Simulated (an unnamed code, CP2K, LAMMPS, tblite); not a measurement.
# Which run comes nearest? Water on graphene at 300 K (101 atoms)

The cell holds 101 atoms: 32 C, 23 O and 46 H. Cell: a = 9.840 Å, b = 8.522 Å, c = 19.930 Å, α = 90.0°, β = 90.0°, γ = 90.0°. It derives from C (1 layer(s) of graphene, 4 x 2 rectangular cells, a = 2.46 A). 23 H2O placed at random, at 0.997 g/cm³, on a fixed slab of 1 layer(s) of graphene, 4 x 2 rectangular cells, a = 2.46 Å, under 10 Å of vacuum; overlaps pushed apart, then 10 ps at 400 K with SPC/E water (Berendsen, Grigera and Straatsma, J. Phys. Chem. 91, 6269 (1987)); UFF radii (Rappe et al., J. Am. Chem. Soc. 114, 10024 (1992)) and scaled formal charges on the fixed solid. Snapshot after 20 ps at 300 K and fixed volume. Regions: solid, 32 atoms (32 C); liquid, 69 atoms (23 O and 46 H). Vacuum lies along c.

Geometry: as built.

The reference, a calculation:

* method: Kohn-Sham DFT, PBE, PAW, plane waves (unnamed code); cutoff 420 eV, Γ point, fermi-dirac smearing of 0.05 eV; PAW set soft_2
* r.m.s. force component: 0.5945 eV/Å
* longest force: 1.579 eV/Å
* SCF cycles: 9
* time: 19 s on 4 threads of Arm Neoverse V1, shared host
* CPU time: 70 s

Runs, in no order:
A. CP2K PBE, DZVP-UZH, 600/50 Ry, diagonalisation: Kohn-Sham DFT, PBE, GTH-PBE pseudopotentials, Gaussian and plane waves, DZVP-MOLOPT (UZH set), diagonalisation
B. CP2K GFN1-xTB, diagonalisation: GFN1-xTB tight binding (the program's own implementation), diagonalisation
C. CP2K PBEsol, PBE potentials, DZVP-UZH, 600/50 Ry, diagonalisation: Kohn-Sham DFT, PBEsol, GTH-PBE pseudopotentials, Gaussian and plane waves, DZVP-MOLOPT (UZH set), diagonalisation
D. CP2K PBE, SZV-MOLOPT-SR, 600/50 Ry, diagonalisation: Kohn-Sham DFT, PBE, GTH-PBE pseudopotentials, Gaussian and plane waves, SZV-MOLOPT-SR-GTH, diagonalisation

**Question.** Rank the runs by how far their forces lie from the reference's, least first.

A, C, B, D.

```
                                                                 run  Δ force, r.m.s. (meV/Å)  share of r.m.s. force (%)
                   A. CP2K PBE, DZVP-UZH, 600/50 Ry, diagonalisation                      103                       17.4
C. CP2K PBEsol, PBE potentials, DZVP-UZH, 600/50 Ry, diagonalisation                      209                       35.2
                                   B. CP2K GFN1-xTB, diagonalisation                      299                       50.2
              D. CP2K PBE, SZV-MOLOPT-SR, 600/50 Ry, diagonalisation                     1448                        244
```

Periodic xTB results under one method name differ between programs and library versions. With short bonds to hydrogen, sets of potentials differ among themselves by several per cent in forces even at converged cutoffs, so the reference isn't exact here either. The network of contacts between molecules at the start is that of the classical potential that made the cell, and needn't be the one that DFT or experiment would give. The electronic-structure runs sample only Γ, in a cell whose shortest periodic width is 9 Å.

[Logs are printed without paths, hosts, clocks, repeated set-up lines and the standing remarks that a program may print on its own settings, such as how far it seeks lower states.]

[Hosts, paths, dates, database ids (printed as entryN), source tags and the programs' standing remarks are cut or masked in the printed files.]
